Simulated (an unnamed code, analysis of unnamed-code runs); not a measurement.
# F centre in CaF2: optical absorption band, HSE06 on PBE structures, part 2 of 2

Subject: F centre in CaF2. Wanted: its optical absorption band, in one set-up (HSE06 on PBE structures, 96-site cell, PBE lattice, 420 eV, k: the zone centre alone, difference of Kohn-Sham levels). The model is a cell of 96 host atoms with 1 F taken out. No excited state is computed here: the difference of two Kohn–Sham levels of the ground state stands in for the transition energy. Exact exchange opens the gap, stiffens bonds and lessens the self-interaction error, at many times the cost.

unnamed code; HSE06 on PBE structures, 96-site cell, PBE lattice, 420 eV, k: the zone centre alone, difference of Kohn-Sham levels.

So far: The starting structure; Relaxation, charge 0.

## (3) Ground state

Both spins' levels are needed to pick the two between which the electron moves, so the ground state is solved with empty bands.

This step: plane-wave PAW DFT, HSE06; single point of a defect supercell on the structure relaxed with PBE.

File ground/input.yaml:

```yaml
crystal:
  lattice:
    - [11.02087041, 0.0, 0.0]
    - [0.0, 11.02087041, 0.0]
    - [0.0, 0.0, 11.02087041]
  atoms:
    - { symbol: Ca, position: [4.337e-05, 4.337e-05, 4.337e-05] }
    - { symbol: Ca, position: [0.000441324, 0.25004043, 0.25004043] }
[... 3 atom lines left out ...]
    - { symbol: F, position: [0.127552254, 0.375, 0.375] }
    - { symbol: F, position: [0.375, 0.127552254, 0.375] }
    - { symbol: F, position: [0.375, 0.375, 0.127552254] }
[... 6 atom lines left out ...]
    - { symbol: Ca, position: [0.248080091, 0.248080091, 0.501919909] }
[... 3 atom lines left out ...]
    - { symbol: F, position: [0.375, 0.375, 0.622447746] }
[... 6 atom lines left out ...]
    - { symbol: Ca, position: [0.248080091, 0.501919909, 0.248080091] }
[... 3 atom lines left out ...]
    - { symbol: F, position: [0.375, 0.622447746, 0.375] }
[... 15 atom lines left out ...]
    - { symbol: F, position: [0.375532344, 0.625500271, 0.625500271] }
[... 2 atom lines left out ...]
    - { symbol: Ca, position: [0.501919909, 0.248080091, 0.248080091] }
[... 3 atom lines left out ...]
    - { symbol: F, position: [0.622447746, 0.375, 0.375] }
[... 15 atom lines left out ...]
    - { symbol: F, position: [0.625500271, 0.375532344, 0.625500271] }
[... 14 atom lines left out ...]
    - { symbol: Ca, position: [0.501919909, 0.501919909, 0.501919909] }
[... 10 atom lines left out ...]
    - { symbol: F, position: [0.875, 0.875, 0.875] }
basis:
  ecutwfc: 420
  xc_grid: 2
hamiltonian:
  xc: hse06
kpoints:
  mp_grid: { grid: [1, 1, 1] }
magnetization:
  spin_polarized: true
  initial_magnetization: 1
  spin_locking: { lock_magnetization: hard }
scf:
  occupations: { method: fermi_dirac, width: 0.01 }
  max_iter: 120
  n_extra_bands: 30
  lower_state_search: "off"
output:
  forces: true
  eigenvalues: true
checkpoint:
  read: "../relax.run"
  write: "../ground.run"
  compress: false
  write_wavefunctions: true
  write_every: 100000
```

Command:

```
> dft run input.yaml --threads 4 --pin off --max-ram 14131MiB --backend cpu --events-out ev --progress --plain --runs-dir out
```

Numbers of over 12 decimals in the logs are rounded to 6 here.

The log of the run:

```text
[...]
Warning: the band count 411 (scf.n_extra_bands) hosts the net moment |M| = 1.0000 μB (N_el = 761) but caps the reachable moment at 2·n_bands − N_el = 61.0000 μB, below the 476 bands that the automatic rule leaves for it — a moment growing past the seed, or [...]
Warning: checkpoint.read: hamiltonian.xc differs: saved pbe, current hse06; the SCF iterates under this deck's functional from the saved state
[...]
exact exchange: scf.exx.singularity resolves to wigner_seitz, which cuts the screened interaction at the faces of the exchange supercell's Wigner-Seitz cell, so that each pair interacts once, at the shortest of its separations (the periodic images that this [...]
[...]
Crystal: 95 atoms, lattice volume = 1338.590 Å³
Basis set: ecut = 420 eV, 26145 PW (Γ), exchange–correlation on 150×150×150 points (8 copies of the dense FFT grid, shifted against one another)
[...]
Fermi energy:    9.114713 (↑ 9.495612, ↓ 5.713597) eV
[...]
--- Forces (eV/Å), atoms counted from 1 ---
  atom   1  Ca     0.00181082     0.00181082     0.00181082
  atom   2  Ca     0.00169827     0.00078229     0.00078229
  [... 3 atoms left out ...]
  atom   6  F     -0.05835710     0.00000000    -0.00000000
  atom   7  F      0.00000000    -0.05835710     0.00000000
  atom   8  F      0.00000000    -0.00000000    -0.05835710
  [... 6 atoms left out ...]
  atom  15  Ca     0.00783467     0.00783467    -0.00783467
  [... 3 atoms left out ...]
  atom  19  F      0.00000000    -0.00000000     0.05835710
  [... 6 atoms left out ...]
  atom  26  Ca     0.00783467    -0.00783467     0.00783467
  [... 3 atoms left out ...]
  atom  30  F      0.00000000     0.05835710     0.00000000
  [... 18 atoms left out ...]
  atom  49  Ca    -0.00783467     0.00783467     0.00783467
  [... 3 atoms left out ...]
  atom  53  F      0.05835710     0.00000000    -0.00000000
  [... 30 atoms left out ...]
  atom  84  Ca    -0.00783467    -0.00783467    -0.00783467
  [... 11 atoms left out ...]
  max |Σ_I F_I| component: 1.82e-17 eV/Å
--- Band table (eV) ---
[...]
[key lines of the parts left out:]
Magnetization: 1.0000 μB (381.0000 up, 380.0000 down)
Free energy (F): -109279.531624 eV
```

The job ended after 12 min (4 threads of Arm Neoverse V2, shared host; peak memory 5.3 GiB; 47 min of CPU time).

This step gave:

```
free energy                           : -109279.5316 eV
total moment                          : 1 μB
integral of the absolute spin density : 1.017 μB
spin contamination                    : 3.06e-4
```

## (4) Ground state at the level of the structure

The ground state is solved at the level of the structure too, which shows how far its levels are spread.

This step: plane-wave PAW DFT, PBE; single point of a defect supercell.

ground_geo/input.yaml, as its differences from ground/input.yaml of step 3:

```diff
@@ -36,3 +36,3 @@
 hamiltonian:
-  xc: hse06
+  xc: pbe
 kpoints:
@@ -51,5 +51,6 @@
   eigenvalues: true
+  eigenstates: { localisation: true }
 checkpoint:
   read: "../relax.run"
-  write: "../ground.run"
+  write: "../ground_geo.run"
   compress: false
```

The log of the run:

```text
[...]
Crystal: 95 atoms, lattice volume = 1338.590 Å³
Basis set: ecut = 420 eV, 26145 PW (Γ), exchange–correlation on 150×150×150 points (8 copies of the dense FFT grid, shifted against one another)
Bands: 411, of which v1, the nominal top of the filled ones, is band 381 counted from 1 (380 counted from 0)
Symmetry: 24 space group operations
[...]
k-points: 1
[...]
SCF iter   1: F=—  HF=-109261.733422 eV  |F-HF|=—  |Δ(HF+E_count)|=         —  Δρ=5.31e-7 (↑5.31e-7 ↓5.06e-7)  dr2=2.22e-8  dr2_m=1.99e-10  M=1.000 μB ∫|m|=1.009 μB  β_m=0.30  ethr=9.32e-12  ⟨swp⟩=5.0  Hψ=2342  notcnv=0
[...]
SCF iter   2: F=-109261.733422 eV  HF=-109261.733422 eV  |F-HF|=1.91e-8  |Δ(HF+E_count)|=   9.46e-9  Δρ=4.09e-7 (↑4.09e-7 ↓3.68e-7)  dr2=1.46e-8  dr2_m=1.17e-10  M=1.000 μB ∫|m|=1.009 μB  ethr=2.91e-12  ⟨swp⟩=2.5  Hψ=1466  notcnv=0
[...]
--- Forces (eV/Å), atoms counted from 1 ---
  atom   1  Ca     0.00024075     0.00024075     0.00024075
  atom   2  Ca    -0.00567704    -0.00459662    -0.00459662
  [... 3 atoms left out ...]
  atom   6  F      0.00522980     0.00000000     0.00000000
  atom   7  F     -0.00000000     0.00522980    -0.00000000
  atom   8  F     -0.00000000     0.00000000     0.00522980
  [... 6 atoms left out ...]
  atom  15  Ca     0.01067378     0.01067378    -0.01067378
  [... 3 atoms left out ...]
  atom  19  F     -0.00000000     0.00000000    -0.00522980
  [... 6 atoms left out ...]
  atom  26  Ca     0.01067378    -0.01067378     0.01067378
  [... 3 atoms left out ...]
  atom  30  F     -0.00000000    -0.00522980    -0.00000000
  [... 18 atoms left out ...]
  atom  49  Ca    -0.01067378     0.01067378     0.01067378
  [... 3 atoms left out ...]
  atom  53  F     -0.00522980     0.00000000     0.00000000
  [... 30 atoms left out ...]
  atom  84  Ca    -0.01067378    -0.01067378    -0.01067378
  [... 11 atoms left out ...]
  max |Σ_I F_I| component: 6.94e-18 eV/Å
--- Band table (eV) ---
[...]
[key lines of the parts left out:]
SCF converged after 2 iterations
Magnetization: 1.0000 μB (381.0000 up, 380.0000 down)
Free energy (F): -109261.733422 eV
Fermi energy:    9.086890 (↑ 9.455807, ↓ 6.306584) eV
```

It took 18 s on 4 threads; peak memory 2.9 GiB.

This step gave:

| Item | Value |
| --- | --- |
| free energy | -109261.7334 eV |
| total moment | 1 μB |
| integral of the absolute spin density | 1.012 μB |
| spin contamination | 4.60e-4 |

From eigenstates.tsv, first k-point; energies on the run's zero. The participation number counts the atoms that a state is spread over, of 95; bands count from 0.

```tsv
spin	band	energy (eV)	occupation	participation	largest share on	share
down	374	2.930	1.00	49.8	F23	0.03
down	375	2.930	1.00	50.6	F35	0.03
down	376	2.930	1.00	49.2	F23	0.03
down	377	3.005	1.00	60.1	F91	0.02
down	378	3.005	1.00	60.1	F79	0.02
down	379	3.005	1.00	60.0	F29	0.02
down	380	9.597	0.00	19.2	Ca15	0.09
down	381	10.513	0.00	56.3	Ca15	0.05
down	382	11.016	0.00	52.4	Ca49	0.06
down	383	11.016	0.00	53.0	Ca15	0.06
down	384	11.016	0.00	59.0	Ca15	0.05
up	375	2.929	1.00	49.4	F35	0.03
up	376	2.929	1.00	48.8	F33	0.02
up	377	3.004	1.00	59.6	F90	0.02
up	378	3.004	1.00	59.6	F66	0.02
up	379	3.004	1.00	59.5	F17	0.02
up	380	8.576	1.00	10.4	Ca15	0.14
up	381	10.335	0.00	89.4	Ca15	0.02
up	382	10.942	0.00	32.3	Ca84	0.09
up	383	10.942	0.00	32.0	Ca49	0.09
up	384	10.942	0.00	32.4	Ca15	0.09
up	385	11.213	0.00	52.3	Ca37	0.05
```

Under PBE at the zone centre alone, the highest filled state is spin up, spread over 10 of 95 atoms, and the lowest empty one, 1.02 eV above it, is spin down, spread over 19 of 95 atoms.

The atoms' spheres hold 0.21 of the 1 μB, none over 0.03 μB.

## (5) Outcome

```json
{"difference of the two Kohn–Sham levels, taken for the vertical absorption energy": "3.39 eV", "time of the whole chain": "14 min on 4 threads"}
```

What this shows: Difference of the two Kohn–Sham levels, taken for the vertical absorption energy: computed 3.39 eV, measured 3.3 eV; 0.09 eV above the measurement. The measured peak is a vertical transition broadened by phonons. Limits: the structure comes from another functional than the final numbers.

[Logs are printed without paths, hosts, clocks, repeated set-up lines and the standing remarks that a program may print on its own settings, such as how far it seeks lower states.]

[Hosts, paths, dates, database ids (printed as entryN), source tags and the programs' standing remarks are cut or masked in the printed files.]

[For some hosts the program warned that the k-mesh of the response run may be too coarse for force constants and the static dielectric constant; such warnings are not shown here.]
